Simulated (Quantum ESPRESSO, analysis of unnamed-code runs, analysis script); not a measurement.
## Li2O (Fm-3m):V_O, transition levels from a 81-atom cell (Quantum ESPRESSO)

At which Fermi levels does V_O in Li2O (Fm-3m) change its charge? Model: a cell of 81 host atoms with 1 O taken out.

Method: Quantum ESPRESSO plane-wave DFT, PBEsol, GBRV 1.5 PBEsol potentials, in Quantum ESPRESSO 7.5.

### 1. The starting structure

The cell holds 80 atoms: 54 Li and 26 O. Cell: a = 9.787 Å, b = 9.787 Å, c = 9.787 Å, α = 60.0°, β = 60.0°, γ = 60.0°. It derives from Li2O (space group Fm-3m). Nearest the centre at fractional (0.667, 0.333, 0.667): Li31 at 2.00 Å, Li62 at 2.00 Å, Li58 at 2.00 Å, Li44 at 2.00 Å, Li71 at 2.00 Å, Li68 at 2.00 Å, Li34 at 2.00 Å, Li40 at 2.00 Å.

Coordinates:

```
CELL_PARAMETERS angstrom
0.00000 6.92069 6.92069
6.92069 0.00000 6.92069
6.92069 6.92069 0.00000
ATOMIC_POSITIONS crystal
Li 0.25000 0.25000 0.25000
Li 0.08333 0.08333 0.08333
O 0.00000 0.00000 0.00000
Li 0.25000 0.25000 0.58333
Li 0.08333 0.08333 0.41667
O 0.00000 0.00000 0.33333
Li 0.25000 0.25000 0.91667
Li 0.08333 0.08333 0.75000
O 0.00000 0.00000 0.66667
Li 0.25000 0.58333 0.25000
Li 0.08333 0.41667 0.08333
O 0.00000 0.33333 0.00000
Li 0.25000 0.58333 0.58333
Li 0.08333 0.41667 0.41667
O 0.00000 0.33333 0.33333
Li 0.25000 0.58333 0.91667
Li 0.08333 0.41667 0.75000
O 0.00000 0.33333 0.66667
Li 0.25000 0.91667 0.25000
Li 0.08333 0.75000 0.08333
O 0.00000 0.66667 0.00000
Li 0.25000 0.91667 0.58333
Li 0.08333 0.75000 0.41667
O 0.00000 0.66667 0.33333
Li 0.25000 0.91667 0.91667
Li 0.08333 0.75000 0.75000
O 0.00000 0.66667 0.66667
Li 0.58333 0.25000 0.25000
Li 0.41667 0.08333 0.08333
O 0.33333 0.00000 0.00000
Li 0.58333 0.25000 0.58333
Li 0.41667 0.08333 0.41667
O 0.33333 0.00000 0.33333
Li 0.58333 0.25000 0.91667
Li 0.41667 0.08333 0.75000
O 0.33333 0.00000 0.66667
Li 0.58333 0.58333 0.25000
Li 0.41667 0.41667 0.08333
O 0.33333 0.33333 0.00000
Li 0.58333 0.58333 0.58333
Li 0.41667 0.41667 0.41667
O 0.33333 0.33333 0.33333
Li 0.58333 0.58333 0.91667
Li 0.41667 0.41667 0.75000
O 0.33333 0.33333 0.66667
Li 0.58333 0.91667 0.25000
Li 0.41667 0.75000 0.08333
O 0.33333 0.66667 0.00000
Li 0.58333 0.91667 0.58333
Li 0.41667 0.75000 0.41667
O 0.33333 0.66667 0.33333
Li 0.58333 0.91667 0.91667
Li 0.41667 0.75000 0.75000
O 0.33333 0.66667 0.66667
Li 0.91667 0.25000 0.25000
Li 0.75000 0.08333 0.08333
O 0.66667 0.00000 0.00000
Li 0.91667 0.25000 0.58333
Li 0.75000 0.08333 0.41667
O 0.66667 0.00000 0.33333
Li 0.91667 0.25000 0.91667
Li 0.75000 0.08333 0.75000
O 0.66667 0.00000 0.66667
Li 0.91667 0.58333 0.25000
Li 0.75000 0.41667 0.08333
O 0.66667 0.33333 0.00000
Li 0.91667 0.58333 0.58333
Li 0.75000 0.41667 0.41667
O 0.66667 0.33333 0.33333
Li 0.91667 0.58333 0.91667
Li 0.75000 0.41667 0.75000
Li 0.91667 0.91667 0.25000
Li 0.75000 0.75000 0.08333
O 0.66667 0.66667 0.00000
Li 0.91667 0.91667 0.58333
Li 0.75000 0.75000 0.41667
O 0.66667 0.66667 0.33333
Li 0.91667 0.91667 0.91667
Li 0.75000 0.75000 0.75000
O 0.66667 0.66667 0.66667
```

Screening for the image-charge correction: ε∞ = 2.94, ε0 = 7.43, from a response run on this crystal (DFPT, PBEsol, ph.x of Quantum ESPRESSO) at that run's own cell.

The relaxed host is scaled by +0.7 % along all axes; the dielectric constants are those of the unstrained host.

The cell's shortest repeat is 9.8 Å.

### 2. Quantum ESPRESSO: the charge states

Each charge needs its own total energy at its own relaxed structure. These runs start from structures relaxed at a lower cutoff in the same cell. A uniform background keeps charged cells neutral.

Method: Quantum ESPRESSO plane-wave DFT, PBEsol, GBRV 1.5 PBEsol potentials. One state in full; the table below says how the others differ.

pw.in

```
&CONTROL
  calculation = 'relax'
  prefix = 'pwscf'
  outdir = './tmp'
  pseudo_dir = './pseudo'
  tprnfor = .true.
  disk_io = 'low'
  nstep = 70
  forc_conv_thr = 0.00097
  etot_conv_thr = 0.0001
/
&SYSTEM
  ibrav = 0
  nat = 80
  ntyp = 2
  ecutwfc = 40
  ecutrho = 324
  nbnd = 162
  occupations = 'fixed'
  tot_charge = 2
  nosym = .true.
/
&ELECTRONS
  conv_thr = 8d-08
  electron_maxstep = 100
  mixing_beta = 0.5
/
&IONS
  ion_dynamics = 'bfgs'
/
ATOMIC_SPECIES
Li     6.9400 li_pbesol_v1.4.uspp.F.UPF
O     15.9990 o_pbesol_v1.2.uspp.F.UPF
CELL_PARAMETERS angstrom
   0.0000000000    6.9206940246    6.9206940246
   6.9206940246    0.0000000000    6.9206940246
   6.9206940246    6.9206940246    0.0000000000
ATOMIC_POSITIONS crystal
Li     0.2510634268    0.2487742400    0.2507891067
Li     0.0847582177    0.0796942220    0.0847866086
[... 28 atom lines left out ...]
Li     0.5699881972    0.2360315704    0.5694825074
[... 2 atom lines left out ...]
Li     0.5696643570    0.2370678781    0.9572710876
[... 5 atom lines left out ...]
Li     0.5701224295    0.6236553804    0.5696564816
[... 3 atom lines left out ...]
Li     0.3757937163    0.4300524446    0.7641880431
O      0.3355640389    0.3330808000    0.6667355706
[... 8 atom lines left out ...]
O      0.3354562031    0.6645830609    0.6667975724
[... 2 atom lines left out ...]
O      0.6670479546    0.0022483023   -0.0021578641
Li     0.9589482026    0.2359310301    0.5695956950
[... 3 atom lines left out ...]
Li     0.7643656977    0.0429699183    0.7630893579
[... 5 atom lines left out ...]
Li     0.7645616630    0.4302103775    0.3759813955
O      0.6671035608    0.3332587481    0.3353763949
[... 1 atom line left out ...]
Li     0.7644474892    0.4309692349    0.7641417853
[... 8 atom lines left out ...]
O      0.6671573239    0.6647979467    0.6667723404
K_POINTS crystal
1
0.25 0.25 0.25 1.0
```

pp_potential.in

```
&INPUTPP
  prefix = 'pwscf'
  outdir = './tmp'
  filplot = 'potential.dat'
  plot_num = 11
/
&PLOT
  nfile = 1
  filepp(1) = 'potential.dat'
  iflag = 3
  output_format = 6
  fileout = 'potential.cube'
/
```

Launch:

```
> OMP_NUM_THREADS=1 mpirun -n 4 pw.x -in pw.in > pw.out
> OMP_NUM_THREADS=1 mpirun -n 4 pp.x -in pp_potential.in > pp_potential.out
```

The program printed:

```text
[shortened: banners, details of potentials and solvers, and blank lines are left out]
     one sub-group per band group will be used
     scalapack distributed-memory algorithm (size of sub-group:  2*  2 procs)
     bravais-lattice index     =            0
     lattice parameter (alat)  =      18.4954  a.u.
     unit-cell volume          =    4473.7895 (a.u.)^3
     number of atoms/cell      =           80
     number of atomic types    =            2
     number of electrons       =       316.00
     number of Kohn-Sham states=          162
     kinetic-energy cutoff     =      40.0000  Ry
     charge density cutoff     =     324.0000  Ry
     scf convergence threshold =      8.0E-08
     mixing beta               =       0.5000
     number of iterations used =            8  plain     mixing
     energy convergence thresh.=      1.0E-04
     force convergence thresh. =      9.7E-04
     Exchange-correlation= SLA  PW   PSX  PSC
                           (   1   4  10   8   0   0   0)
     nstep                     =           70
     crystal axes: (cart. coord. in units of alat)
               a(1) = (   0.000000   0.707107   0.707107 )
               a(2) = (   0.707107   0.000000   0.707107 )
               a(3) = (   0.707107   0.707107   0.000000 )
     PseudoPot. # 1 for Li read from file:
     li_pbesol_v1.4.uspp.F.UPF
     Pseudo is Ultrasoft, Zval =  3.0
     PseudoPot. # 2 for O  read from file:
     o_pbesol_v1.2.uspp.F.UPF
     Pseudo is Ultrasoft + core correction, Zval =  6.0
[...]
atomic species   valence    mass     pseudopotential
     Li                3.00     6.94000     Li( 1.00)
     O                 6.00    15.99900     O ( 1.00)
[...]
k = 0.1768 0.1768 0.1768 ( 19137 PWs)   bands (ev):
   -39.8174 -39.8018 -39.7967 -39.7922 -39.7831 -39.7775 -39.7740 -39.7606
[...]
highest occupied, lowest unoccupied level (ev):     2.5756    5.2885
!    total energy              =   -1621.45391284 Ry
     estimated scf accuracy    <       0.00000007 Ry
[...]
convergence has been achieved in  11 iterations
     Forces acting on atoms (cartesian axes, Ry/au):
     atom    1 type  1   force =     0.00019627   -0.00052042    0.00008880
[...]
Total force =     0.005775     Total SCF correction =     0.000202
[...]
number of scf cycles    =   1
     number of bfgs steps    =   0
     energy             new  =   -1621.4539128393 Ry
     new trust radius        =       0.0015315749 bohr
[...]
ATOMIC_POSITIONS (crystal)
Li               0.2510394214        0.2488050352        0.2507733189
[...]
Self-consistent Calculation
[...]
k = 0.1768 0.1768 0.1768 ( 19137 PWs)   bands (ev):
   -39.8156 -39.7993 -39.7951 -39.7915 -39.7808 -39.7762 -39.7736 -39.7594
[...]
highest occupied, lowest unoccupied level (ev):     2.5755    5.2910
!    total energy              =   -1621.45396984 Ry
[...]
convergence has been achieved in   6 iterations
     Forces acting on atoms (cartesian axes, Ry/au):
     atom    1 type  1   force =     0.00014819   -0.00031501    0.00009552
[...]
Total force =     0.003690     Total SCF correction =     0.000017
[...]
bfgs converged in   3 scf cycles and   2 bfgs steps
[...]
End of BFGS Geometry Optimization
     Final energy             =   -1621.4539698449 Ry
[...]
ATOMIC_POSITIONS (crystal)
Li               0.2510140772        0.2488394625        0.2507568706
[...]
JOB DONE.
```

It took 2.2 min on 4 MPI ranks of Arm Neoverse V2, shared host; peak memory 1.6 GiB.

The runs, on 4 MPI ranks of Arm Neoverse V2, shared host:

```
charge  moment held (μB)                k-points  occupations    outcome  force calls  largest force component (eV/Å)     time
    +2           no spin  one point at (¼, ¼, ¼)        fixed  converged            3                           0.020  2.2 min
     0           no spin  one point at (¼, ¼, ¼)        fixed  converged            2                           0.024     96 s
    +1                 1  one point at (¼, ¼, ¼)        fixed  converged            2                           0.021    4 min
```

### 3. Corrections and levels

A charged cell interacts with its periodic copies and the background. The energy of a point charge, screened by the host's static dielectric constant, removes the leading part. The potential at far atoms (Gaussian weight of 0.7 Å), less the host's and less the model's, gives a shift, which enters times the charge.

The host is the defect-free supercell at the same k-points; band edges come from the unit cell, dense mesh. Chemical potentials: Li (bcc) and O (O2 molecule), in the same program.

Quantum ESPRESSO, by state, in eV:

```
charge  moment (μB)  energy over the host, electrons at the valence top  point-charge term  shift at far sites  its spread  correction
    +2            0                                             438.303              1.285              -0.208       0.081       0.869
     0            0                                             442.989              0.000              -0.141       0.027       0.000
    +1            1                                             440.284              0.321              -0.156       0.045       0.165
```

Potentials at atomic sites for charge +2, some of the atoms:

```
atom  distance from the model charge, at the starting site (Å)  potential less the host's (eV)  point-charge model (eV)
Li40                                                     2.320                          -0.407                   -0.454
Li31                                                     2.327                          -0.415                   -0.449
 O45                                                     3.241                          -0.153                   -0.044
 O80                                                     3.247                          -0.151                   -0.043
Li41                                                     3.875                          -0.098                    0.104
Li50                                                     3.878                          -0.095                    0.104
Li56                                                     3.880                          -0.094                    0.105
Li43                                                     3.883                          -0.098                    0.105
Li75                                                     3.885                          -0.099                    0.106
 O30                                                     4.631                          -0.170                    0.218
Li17                                                     5.024                           0.039                    0.179
Li79                                                     5.028                           0.042                    0.179
 Li1                                                     5.029                           0.047                    0.179
 O36                                                     5.649                           0.007                    0.217
Li32                                                     5.989                           0.087                    0.225
Li19                                                     6.000                          -0.068                    0.266
```

Levels between the charges obtained, the lowest state of each, in eV from the valence top:

```
  level  corrected  uncorrected
(+2/+1)      1.277        1.981
 (+1/0)      2.540        2.705
```

Limit set by the element alone; other compounds of these elements are not counted. Chemical potentials from the elements' reference states: Li 0.00 eV, O -5.64 eV. Formation energy by charge state (Li-rich; gap 4.85 eV):

```
charge  at valence top (eV)  at conduction bottom (eV)  correction included (eV)
    +2                -2.91                       6.79                      0.87
    +1                -1.64                       3.21                      0.16
     0                 0.90                       0.90                      0.00
```

(Fermi level (eV), lowest formation energy (eV)): (0.00, -2.91), (0.44, -2.03), (0.88, -1.15), (1.32, -0.32), (1.76, 0.12), (2.20, 0.57), (2.65, 0.90), (3.09, 0.90), (3.53, 0.90), (3.97, 0.90), (4.41, 0.90), (4.85, 0.90)

Limit set by the element alone; other compounds of these elements are not counted. Chemical potentials from the elements' reference states: O 0.00 eV, Li -2.82 eV. Formation energies (O-rich), with the Fermi level at the valence top and at the conduction bottom (gap 4.85 eV):

```
charge  at valence top (eV)  at conduction bottom (eV)  correction included (eV)
    +2                 2.72                      12.43                      0.87
    +1                 4.00                       8.85                      0.16
     0                 6.54                       6.54                      0.00
```

| Fermi level (eV) | lowest formation energy (eV) |
| --- | --- |
| 0.00 | 2.72 |
| 0.44 | 3.60 |
| 0.88 | 4.49 |
| 1.32 | 5.32 |
| 1.76 | 5.76 |
| 2.20 | 6.20 |
| 2.65 | 6.54 |
| 3.09 | 6.54 |
| 3.53 | 6.54 |
| 3.97 | 6.54 |
| 4.41 | 6.54 |
| 4.85 | 6.54 |

### 4. Results

```json
{
 "gap of the host": "4.85 eV",
 "level (plus 2/plus 1)": "1.28 eV above the valence top",
 "level (plus 1/0)": "2.54 eV above the valence top",
 "formation energy at charge plus 2, Fermi level at the valence top, the exchanged atoms from their elements": "2.72 eV",
 "formation energy at charge plus 1, Fermi level at the valence top, the exchanged atoms from their elements": "4.00 eV",
 "formation energy at charge 0, Fermi level at the valence top, the exchanged atoms from their elements": "6.54 eV"
}
```

With Quantum ESPRESSO, V_O has (+2/+1) at 1.28 and (+1/0) at 2.54 eV above the valence top, in a gap of 4.85 eV (charges 0 to +2 were run). The largest correction, 0.869 eV at charge +2, is 1.285 eV from the point charge and -0.416 eV from the shift. The cell is strained by 0.70 % along each axis, and the dielectric constants are those of the unstrained crystal. The potential shift scatters over the far sites; times the charge that is up to 0.16 eV, a measure of how far the corrections hold. Under Li-rich conditions the lowest formation energy of the charges run is negative for Fermi levels from 0.00 to 1.64 eV. The elemental reference is the O2 molecule, taken at 0 K, with no correction of the binding and no zero-point energy. What this leaves open: one k-point off the zone centre stands for the whole zone; PBEsol makes the gap too small and tends to spread out bound carriers.

[Logs are printed without paths, hosts, clocks, repeated set-up lines and the standing remarks that a program may print on its own settings, such as how far it seeks lower states.]

[Hosts, paths, dates, database ids (printed as entryN), source tags and the programs' standing remarks are cut or masked in the printed files.]

[Where a table of states has a column of steps, it counts the stored structures, which are thinned; the runs took as many ionic steps or more.]

[For some hosts the program warned that the k-mesh of the response run may be too coarse for force constants and the static dielectric constant; such warnings are not shown here.]
